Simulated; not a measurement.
# TiPt (Pm-3m): a soft mode frozen in, part 2 of 3

Wanted: the energy along a soft mode of TiPt (Pm-3m) and the structure at the end.

DFT PBEsol, scalar-relativistic, plane waves, PAW; PAW set soft_1.

So far, highest frequency on the path or at a solved wavevector (cm⁻¹): step 2 (response at finite wavevector) 246. Also lowest frequency on the path (cm⁻¹): step 2 -109.

### Step 4. The mode frozen in, largest atomic shift 0.22 Å

The atoms are moved along the unstable eigenvector, the largest shift by 0.22 Å, with the cell fixed.

input.yaml reads:

```yaml
crystal:
  lattice:
    - [-3.1398317154, 0.0, 0.0]
    - [0.0, -3.1398317154, -3.1398317154]
    - [0.0, -3.1398317154, 3.1398317154]
  atoms:
    - { symbol: Ti, position: [0.5, -0.0409982833, 0.5] }
    - { symbol: Ti, position: [0.5, 0.5409982833, 0.0] }
    - { symbol: Pt, position: [0.0, 0.4504548314, 0.5] }
    - { symbol: Pt, position: [0.0, 1.0495451686, 1.0] }
kpoints:
  mp_grid: { grid: [14, 10, 10] }
hamiltonian:
  xc: pbesol
  pseudopotentials: { kind: paw, paw: { folder: soft_1 }, xc_functional: pbe }
scf:
  occupations: { method: methfessel_paxton, width: 0.2 }
output:
  forces: true
  stress: true
  eigenvalues: true
```

Launch:

```console
dft run input.yaml --threads 4 --pin off --max-ram 10240MiB --backend cpu --events-out ev --progress --plain --runs-dir out
```

Numbers of over 12 decimals in the logs are rounded to 6 here.

Log:

```text
[...]
Crystal: 4 atoms, lattice volume = 61.908 Å³
Basis set: ecut = 420 eV, 1243 PW (Γ), exchange–correlation on 48×60×60 points (8 copies of the dense FFT grid, shifted against one another)
Bands: 36, of which v1, the nominal top of the filled ones, is band 30 counted from 1 (29 counted from 0)
Symmetry: 8 space group operations
[...]
k-points: 288 of 1400
[...]
k-point 0: bands = [... 26 lower, 17.4577, 18.2911, 19.1079, 19.3136, 19.6441, 19.8341, 20.2737, 21.4767, ... 2 higher]
  k-point 1: bands = [... 26 lower, 17.2155, 18.0302, 19.2176, 19.3652, 19.6585, 19.8251, 20.2637, 21.4379, ... 2 higher]
  k-point 2: bands = [... 26 lower, 16.8375, 17.3484, 19.0807, 19.4930, 19.6665, 20.0920, 20.2491, 20.9898, ... 2 higher]
  k-point 287: bands = [... 26 lower, 18.2269, 18.2269, 19.2948, 19.2948, 19.3160, 19.3160, 20.1878, 20.1878, ... 2 higher]
[key lines of the parts left out:]
SCF converged after 9 iterations
Free energy (F): -29721.830786 eV
Fermi energy:    19.158328 eV
P = ⅓ Tr σ = -0.9786 GPa (-9.786 kbar)
```

Run time: 9.7 s. Hardware: 4 threads of Arm Neoverse V2, shared host; peak memory 0.7 GiB; 37 s of CPU time.

This step gave:

* pressure: -0.9786 GPa
* energy from the undistorted cell: -28.45 meV/atom

The energy, extrapolated to zero smearing, is -28.45 meV/atom against the undistorted cell.

The run ends at a pressure of -0.98 GPa, with forces up to 0.37 eV/Å.

### Step 5. Energy along the mode, all amplitudes (two of the runs are shown above)

An imaginary frequency means negative curvature, so the energy should fall and then rise again as anharmonic terms take over.

Numbers from this step:

- depth at the lowest point sampled: 28.45 meV/atom
- largest atomic shift at that point: 0.22 Å

Energy from the parent against largest atomic shift:

```tsv
largest atomic shift (Å)	energy from the parent (meV/atom)
0.000	0
0.040	-3.62
0.080	-12.6
0.140	-27.2
0.220	-28.5
0.320	24.0
```

Displacement at unit largest shift by atom:

```tsv
atom	x (Å)	y (Å)	z (Å)	size
Ti1	0.000	0.585	0.585	0.827
Ti2	0.000	-0.585	-0.585	0.827
Pt3	0.000	0.707	0.707	1.000
Pt4	0.000	-0.707	-0.707	1.000
```

The lowest of the steps tried is at 0.22 Å, 28.5 meV/atom below the parent; the bottom of the well need not coincide with a step.

### Step 6. Relaxation from the frozen mode

Starting from the lowest point found, all atoms and the cell are let go, so that strain and other modes of the same symmetry can join in.

input.yaml: that of step 4 with these lines changed.

```diff
@@ -21 +21,6 @@
   eigenvalues: true
+relax:
+  adjacent_minimum: "off"
+  f_tol: 0.002
+  max_steps: 120
+  cell: { stress_tol: 0.03 }
```

Log:

```text
[...]
Crystal: 4 atoms, lattice volume = 61.908 Å³
Basis set: ecut = 420 eV, 1243 PW (Γ), exchange–correlation on 48×60×60 points (8 copies of the dense FFT grid, shifted against one another)
Bands: 36, of which v1, the nominal top of the filled ones, is band 30 counted from 1 (29 counted from 0)
Symmetry: 8 space group operations
[...]
k-points: 288 of 1400
[...]
SCF iter   1: F=—  HF=-29734.636244 eV  |F-HF|=—  |Δ(HF+E_count)|=         —  Δρ=3.59e-1  dr2=1.46e2  ethr=3.10e-3  ⟨swp⟩=3.1  Hψ=30587  notcnv=0
[...]
SCF iter   9: F=-29721.830786 eV  HF=-29721.830786 eV  |F-HF|=2.03e-8  |Δ(HF+E_count)|=   2.43e-8  S|Δr|=    0.00e0  Δρ=5.29e-6  dr2=2.45e-8  ethr=1.67e-10  ⟨swp⟩=4.8  Hψ=34760  notcnv=0
[...]
SCF 1 converged in 9 iterations: F = -29721.830786 eV  dr2 = 2.45e-8
[...]
relax step   1: F+E_penalty+E_count = -29721.83078561 eV  Δ(F+E_penalty+E_count) = +0.000e0 eV  max|allowed force component| = 2.587e-1 eV/Å  Δτ_max = 0.0000 Å  P = -0.979 GPa  Ω = 61.908 Å³  (9 SCF iters, dr2 threshold 1.00e-7 eV, accepted)
Crystal: 4 atoms, lattice volume = 60.933 Å³
Basis set: ecut = 420 eV, 1189 PW (Γ), exchange–correlation on 48×60×60 points (8 copies of the dense FFT grid, shifted against one another)
[...]
SCF iter   6: F=-29722.005717 eV  HF=-29722.005718 eV  |F-HF|=9.47e-8  |Δ(HF+E_count)|=   3.30e-7  S|Δr|=    0.00e0  Δρ=1.51e-5  dr2=1.50e-7  ethr=6.67e-10  ⟨swp⟩=6.2  Hψ=45643  notcnv=0
[...]
SCF 2 converged in 6 iterations: F = -29722.005717 eV  dr2 = 1.50e-7
relax step   2: F+E_penalty+E_count = -29722.00571749 eV  Δ(F+E_penalty+E_count) = -1.749e-1 eV  max|allowed force component| = 2.325e-1 eV/Å  Δτ_max = 0.0487 Å  P = +1.446 GPa  Ω = 60.933 Å³  energy of the carried Pulay correction = +3.303e-4 eV  (6 SCF iters, dr2 threshold 4.00e-7 eV, accepted)
Crystal: 4 atoms, lattice volume = 60.086 Å³
Basis set: ecut = 420 eV, 1177 PW (Γ), exchange–correlation on 48×60×60 points (8 copies of the dense FFT grid, shifted against one another)
[...]
SCF iter   6: F=-29722.201263 eV  HF=-29722.201263 eV  |F-HF|=2.84e-8  |Δ(HF+E_count)|=   9.17e-7  S|Δr|=    0.00e0  Δρ=1.82e-5  dr2=1.48e-7  ethr=6.67e-10  ⟨swp⟩=7.2  Hψ=47365  notcnv=0
SCF 3 converged in 6 iterations: F = -29722.201263 eV  dr2 = 1.48e-7
relax step   3: F+E_penalty+E_count = -29722.20126295 eV  Δ(F+E_penalty+E_count) = -1.955e-1 eV  max|allowed force component| = 5.054e-1 eV/Å  Δτ_max = 0.0233 Å  P = +3.336 GPa  Ω = 60.086 Å³  energy of the carried Pulay correction = +6.214e-4 eV  (6 SCF iters, dr2 threshold 4.00e-7 eV, accepted)
[... from here on, the SCF cycles and remarks between the steps are left out ...]
relax step   4: F+E_penalty+E_count = -29722.27989242 eV  Δ(F+E_penalty+E_count) = -7.863e-2 eV  max|allowed force component| = 4.103e-1 eV/Å  Δτ_max = 0.0522 Å  P = +6.339 GPa  Ω = 59.279 Å³  energy of the carried Pulay correction = +9.027e-4 eV  (6 SCF iters, dr2 threshold 4.00e-7 eV, accepted)
relax step   5: F+E_penalty+E_count = -29722.30288357 eV  Δ(F+E_penalty+E_count) = -2.299e-2 eV  max|allowed force component| = 4.677e-1 eV/Å  Δτ_max = 0.0858 Å  P = -3.045 GPa  Ω = 61.197 Å³  energy of the carried Pulay correction = +2.405e-4 eV  (6 SCF iters, dr2 threshold 4.00e-7 eV, accepted)
relax step   6: F+E_penalty+E_count = -29722.37593208 eV  Δ(F+E_penalty+E_count) = -7.305e-2 eV  max|allowed force component| = 5.579e-2 eV/Å  Δτ_max = 0.0559 Å  P = +0.925 GPa  Ω = 60.214 Å³  energy of the carried Pulay correction = +5.773e-4 eV  (6 SCF iters, dr2 threshold 4.00e-7 eV, accepted)
relax step   7: F+E_penalty+E_count = -29722.37650254 eV  Δ(F+E_penalty+E_count) = -5.705e-4 eV  max|allowed force component| = 1.730e-2 eV/Å  Δτ_max = 0.0055 Å  P = -0.728 GPa  Ω = 60.650 Å³  energy of the carried Pulay correction = +4.271e-4 eV  (5 SCF iters, dr2 threshold 4.00e-7 eV, accepted)
relax step   8: F+E_penalty+E_count = -29722.37717902 eV  Δ(F+E_penalty+E_count) = -6.765e-4 eV  max|allowed force component| = 7.020e-3 eV/Å  Δτ_max = 0.0037 Å  P = +0.152 GPa  Ω = 60.384 Å³  energy of the carried Pulay correction = +5.187e-4 eV  (5 SCF iters, dr2 threshold 4.00e-7 eV, accepted)
relax step   9: F+E_penalty+E_count = -29722.37722908 eV  Δ(F+E_penalty+E_count) = -5.006e-5 eV  max|allowed force component| = 4.625e-4 eV/Å  Δτ_max = 0.0014 Å  P = -0.000 GPa  Ω = 60.433 Å³  energy of the carried Pulay correction = +5.015e-4 eV  (4 SCF iters, dr2 threshold 2.05e-7 eV, accepted)
relax step  10: F+E_penalty+E_count = -29722.37717986 eV  Δ(F+E_penalty+E_count) = +4.922e-5 eV  max|allowed force component| = 2.961e-4 eV/Å  Δτ_max = 0.0000 Å  P = +0.031 GPa  Ω = 60.433 Å³  stress off target by 8.53e-2 GPa  SCF on the basis re-selected at this cell (its energy is not comparable with the rows above)  (7 SCF iters)
relax step  11: F+E_penalty+E_count = -29722.37718136 eV  Δ(F+E_penalty+E_count) = -1.500e-6 eV  max|allowed force component| = 5.512e-4 eV/Å  Δτ_max = 0.0001 Å  P = +0.002 GPa  Ω = 60.442 Å³  energy of the carried Pulay correction = -2.820e-6 eV  (4 SCF iters, dr2 threshold 1.82e-8 eV, accepted)
[...]
SCF iter   5: F=-29722.377184 eV  HF=-29722.377184 eV  |F-HF|=7.28e-12  |Δ(HF+E_count)|=  3.64e-12  S|Δr|=    0.00e0  Δρ=3.47e-8  dr2=6.20e-13  ethr=1.00e-12  ⟨swp⟩=4.0  Hψ=35694  notcnv=0
SCF 12 converged in 5 iterations: F = -29722.377184 eV  dr2 = 6.20e-13
relax step  12: F+E_penalty+E_count = -29722.37718440 eV  Δ(F+E_penalty+E_count) = -3.035e-6 eV  max|allowed force component| = 5.498e-4 eV/Å  Δτ_max = 0.0000 Å  P = +0.002 GPa  Ω = 60.442 Å³  stress off target by 1.82e-2 GPa  SCF on the basis re-selected at this cell (its energy is not comparable with the rows above)  (5 SCF iters)
basis re-selected at this cell: Δ(F+E_penalty+E_count) = -3.035e-6 eV, ΔP = -0.000 GPa vs the last step (what re-selecting the basis moved, of the pressure what is left beyond the Pulay correction that the steps carried, after the strain that the cell walked since its last selection, with what the two solves' SCF thresholds leave and, on support functions, any second-order correction that the steps lacked; it is no m [...]
SCF converged after 5 iterations
[...]
Free energy (F): -29722.377184 eV
[...]
Internal energy: -29722.377944 eV  (E = F + TS)
E sigma→0 (E₀):  -29722.377374 eV
Entropy (-TS):   0.000760 eV (0.190 meV/atom)
Fermi energy:    19.554399 eV
Step filling:    the computed levels leave a gap of 0.0043 eV = 0.0 smearing widths at the electron count; against every level under it full and every level over it empty, smearing changes F+E_penalty+E_count by +0.722 meV and its σ→0 estimate by +0.532 meV
[...]
--- Forces (eV/Å), atoms counted from 1 ---
  atom   1  Ti    -0.00000000    -0.00037435    -0.00037435
  atom   2  Ti     0.00000000     0.00037435     0.00037435
  atom   3  Pt     0.00000000    -0.00054980    -0.00054980
  atom   4  Pt    -0.00000000     0.00054980     0.00054980
  max |Σ_I F_I| component: 0.00e0 eV/Å
--- Stress (GPa, compression-positive) ---
        0.018216      -0.000000       0.000000
       -0.000000      -0.006172      -0.000595
        0.000000      -0.000595      -0.006172
  P = ⅓ Tr σ = 0.0020 GPa (0.020 kbar)
--- Band table (eV; the first three rows and the last of 288) ---
  k-point 0: bands = [... 26 lower, 17.3638, 17.4888, 18.5101, 19.3118, 19.3608, 19.5384, 20.2928, 21.4818, ... 2 higher]
  k-point 1: bands = [... 26 lower, 17.3491, 17.5307, 18.8558, 19.0717, 19.2809, 19.5865, 20.3444, 21.5074, ... 2 higher]
  k-point 2: bands = [... 26 lower, 17.3182, 17.6234, 18.6566, 19.1736, 19.5075, 19.5405, 20.4693, 21.5298, ... 2 higher]
  k-point 287: bands = [... 26 lower, 20.0079, 20.0079, 20.2178, 20.2178, 20.7390, 20.7390, 20.8684, 20.8684, ... 2 higher]
--- Relaxed structure (10 steps of the walk, 10 accepted, 2 SCFs on fresh bases) ---
  F+E_penalty+E_count = -29722.37718440 eV   max|allowed force component| = 5.498e-4 eV/Å   (the final SCF, on the basis selected at the relaxed cell)
  cell:  # Å, volume = 60.4422 Å³
    - [-2.738658, 0, 0]
    - [0, -3.411411, -3.411411]
    - [0, -3.234735, 3.234735]
  atoms:
    - { symbol: Ti, position: [0.5, -0.053696, 0.500000] }
    - { symbol: Ti, position: [0.5, 0.553696, 5.551115123125783e-17] }
    - { symbol: Pt, position: [0, 0.437011, 0.500000] }
    - { symbol: Pt, position: [0, 1.062989, 1.0] }
```

It took 93 s on 4 threads; peak memory 0.76 GiB; 6 min of CPU time.

The steps of the relaxation:

```tsv
step	energy less that of the first step (eV)	largest force component (eV/Å)	pressure (GPa)	volume (Å³)
1	0.0000	0.2587	-0.98	61.91
2	-0.1749	0.2325	1.45	60.93
3	-0.3705	0.5054	3.34	60.09
4	-0.4491	0.4103	6.34	59.28
5	-0.4721	0.4677	-3.05	61.20
6	-0.5451	0.0558	0.92	60.21
7	-0.5457	0.0173	-0.73	60.65
8	-0.5464	0.0070	0.15	60.38
9	-0.5464	0.0005	0.00	60.43
10*	-0.5464	0.0003	0.03	60.43
11	-0.5464	0.0006	0.00	60.44
12*	-0.5464	0.0006	0.00	60.44
```

Relaxation steps marked * repeat the geometry before them on a plane-wave basis chosen anew for their cell, so energy and pressure can jump there.

The run keeps the 8 symmetry operations that it works with, so distortions that break them were not tested.

```tsv
cell as run	before	after	change
a (Å)	3.140	2.739	-12.8 %
b (Å)	4.440	4.824	+8.6 %
c (Å)	4.440	4.575	+3.0 %
volume (Å³/atom)	15.48	15.11	-2.4 %
```

The atoms that moved most (Å, as changes of fractional coordinates times the final cell):

```tsv
atom	dx	dy	dz	length
Pt3	0.000	0.046	0.046	0.065
Pt4	0.000	-0.046	-0.046	0.065
Ti2	0.000	-0.043	-0.043	0.061
Ti1	0.000	0.043	0.043	0.061
```

The relaxed structure:

```cif
data_structure
_symmetry_space_group_name_H-M 'P 1'
_symmetry_Int_Tables_number 1
_cell_length_a 2.7387
_cell_length_b 4.8245
_cell_length_c 4.5746
_cell_angle_alpha 90.000
_cell_angle_beta 90.000
_cell_angle_gamma 90.000
_cell_volume 60.44
loop_
_atom_site_label
_atom_site_type_symbol
_atom_site_fract_x
_atom_site_fract_y
_atom_site_fract_z
_atom_site_occupancy
Ti1 Ti 0.50000 0.94630 0.50000 1
Ti2 Ti 0.50000 0.55370 0.00000 1
Pt3 Pt 0.00000 0.43701 0.50000 1
Pt4 Pt 0.00000 0.06299 0.00000 1
```

This step gave:

| Item | Value |
| --- | --- |
| pressure | 0.001957 GPa |
| volume per atom | 15.11 Å³ |

The distorted start has space group Pmma; the relaxation ends in Pmma.

### Step 7. The new phase in its own primitive cell

The relaxed structure is symmetrised, reduced to its primitive cell and relaxed tightly, as its phonons need.

input.yaml, the sections that differ from step 6:

```yaml
crystal:
  lattice:
    - [4.574606189, 0.0, 0.0]
    - [0.0, 2.7386577082, 0.0]
    - [0.0, 0.0, 4.8244635977]
  atoms:
    - { symbol: Ti, position: [0.25, 0.5, 0.6963042748] }
    - { symbol: Ti, position: [0.75, 0.5, 0.3036957252] }
    - { symbol: Pt, position: [0.25, 0.0, 0.1870105944] }
    - { symbol: Pt, position: [0.75, 0.0, 0.8129894056] }
kpoints:
  mp_grid: { grid: [10, 16, 10] }
relax:
  adjacent_minimum: "off"
  f_tol: 0.001
  max_steps: 60
  cell: { stress_tol: 0.01 }
# hamiltonian, scf, output: as in step 6
```

Log:

```text
[...]
Crystal: 4 atoms, lattice volume = 60.442 Å³
Basis set: ecut = 420 eV, 1167 PW (Γ), exchange–correlation on 64×40×72 points (8 copies of the dense FFT grid, shifted against one another)
Bands: 36, of which v1, the nominal top of the filled ones, is band 30 counted from 1 (29 counted from 0)
Symmetry: 8 space group operations
[...]
k-points: 324 of 1600
[...]
--- Relaxed structure (3 steps of the walk, 3 accepted, 1 SCFs on fresh bases) ---
[...]
cell:  # Å, volume = 60.4389 Å³
    - [4.574432, 0.0, 0.0]
    - [0.0, 2.739361, 0.0]
    - [0.0, 0.0, 4.823144]
  atoms:
    - { symbol: Ti, position: [0.25, 0.5, 0.696280] }
    - { symbol: Ti, position: [0.75, 0.5, 0.303720] }
    - { symbol: Pt, position: [0.25, 0.0, 0.187037] }
    - { symbol: Pt, position: [0.75, 0.0, 0.812963] }
[key lines of the parts left out:]
SCF converged after 5 iterations
Free energy (F): -29722.377726 eV
Fermi energy:    19.552908 eV
P = ⅓ Tr σ = -0.0006 GPa (-0.006 kbar)
```

It took 32 s on 4 threads; peak memory 0.78 GiB; 2.1 min of CPU time.

Little changed from the start: no atom moved by 0.005 Å and no cell edge by 0.1 %.

This step gave:

```
pressure : -6.47e-4 GPa
```

The largest force component left is 0.22 meV/Å and the pressure is -0.001 GPa, within the tolerances set. The cell now holds 15.11 Å³/atom.

(Continued in part 3 of 3.)

[Logs are printed without paths, hosts, clocks, repeated set-up lines and the standing remarks that a program may print on its own settings, such as how far it seeks lower states.]

[Hosts, paths, dates, database ids (printed as entryN), source tags and the programs' standing remarks are cut or masked in the printed files.]
